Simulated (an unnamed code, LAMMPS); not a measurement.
**What do other settings change for liquid 62SiO2-17Al2O3-10MgO-10Na2O (mol %) at 2000 K (94 atoms)?**

Density of this cell: 2.51 g/cm³. The cell holds 94 atoms: 18 Si, 10 Al, 3 Mg, 6 Na and 57 O. Cell: a = 10.790 Å, b = 10.790 Å, c = 10.790 Å, α = 90.0°, β = 90.0°, γ = 90.0°. 94 atoms (18 Si, 10 Al, 3 Mg, 6 Na, 57 O) placed at random at 2.51 g/cm³, melted at 4000 K for 10 ps at fixed volume with the Morse and Coulomb pair potential with partial charges (Pedone, Malavasi, Menziani, Cormack and Segre, J. Phys. Chem. B 110, 11780 (2006)). Snapshot at the end of a hold of 10 ps at 2000 K and fixed volume.

Geometry: as built.

Reference run: Kohn-Sham DFT, PBE, PAW (set soft_2), plane waves (unnamed code), cutoff 420 eV, Γ point, fixed occupations.

| Quantity | Value |
| --- | --- |
| r.m.s. force component | 3.212 eV/Å |
| pressure | 7.53 GPa |
| gap (highest filled to lowest empty level) | 1.618 eV |
| SCF cycles | 10 |
| time | 47 s on 4 threads of Arm Neoverse N1, shared host |

Q: Estimate how much each variant changes the results, and its time and memory.
- functional PBE0
- accuracy high
- k-mesh 2×2×2
- cutoff 350 eV
- accuracy = "medium"

Each row is set against the plane-wave reference (Kohn-Sham DFT, PBE, PAW (set soft_2), plane waves; r.m.s. force component 3.21 eV/Å). Energies are set beside the reference only for runs with its functional, potentials and electron count. The program adds a Pulay correction for the finite basis to its stress, so pressure follows the cutoff otherwise than in a code without one. Times are for 4 threads of Arm Neoverse N1, shared host. The reference's time includes grids, which some other runs skip.

```csv
run,"Δ force, r.m.s. (meV/Å)",share of r.m.s. force (%),Δ energy (meV/atom),Δ pressure (GPa),Δ gap (eV),cycles,time,host memory (GiB)
reference,-,-,-,-,-,10,47 s,1.6
functional PBE0,205,6.38,-,-4.68,2.28,19,11 min,3.8
accuracy high,0.02,6.0e-4,0,0,1.0e-4,13,54 s,1.8
k-mesh 2×2×2,4.67,0.145,-0.983,0.012,0.0128,10,6.9 min,5.7
cutoff 350 eV,8.67,0.27,50.4,-0.0621,-0.0047,10,33 s,1.3
accuracy = "medium",0,0,0,0,0,10,43 s,1.6
```

Accuracy = "medium" had no effect here: forces stay within 0.002 meV/Å and the energy within 0.002 meV/atom. The change to functional PBE0 moves the forces by 205 meV/Å r.m.s. (6.4 %). Among numerical settings that move the forces the force difference runs from 0.02 meV/Å (accuracy high) to 8.7 meV/Å (cutoff 350 eV). The gap changes by +2.28 eV with PBE0. 

[Logs are printed without paths, hosts, clocks, repeated set-up lines and the standing remarks that a program may print on its own settings, such as how far it seeks lower states.]

[Hosts, paths, dates, database ids (printed as entryN), source tags and the programs' standing remarks are cut or masked in the printed files.]
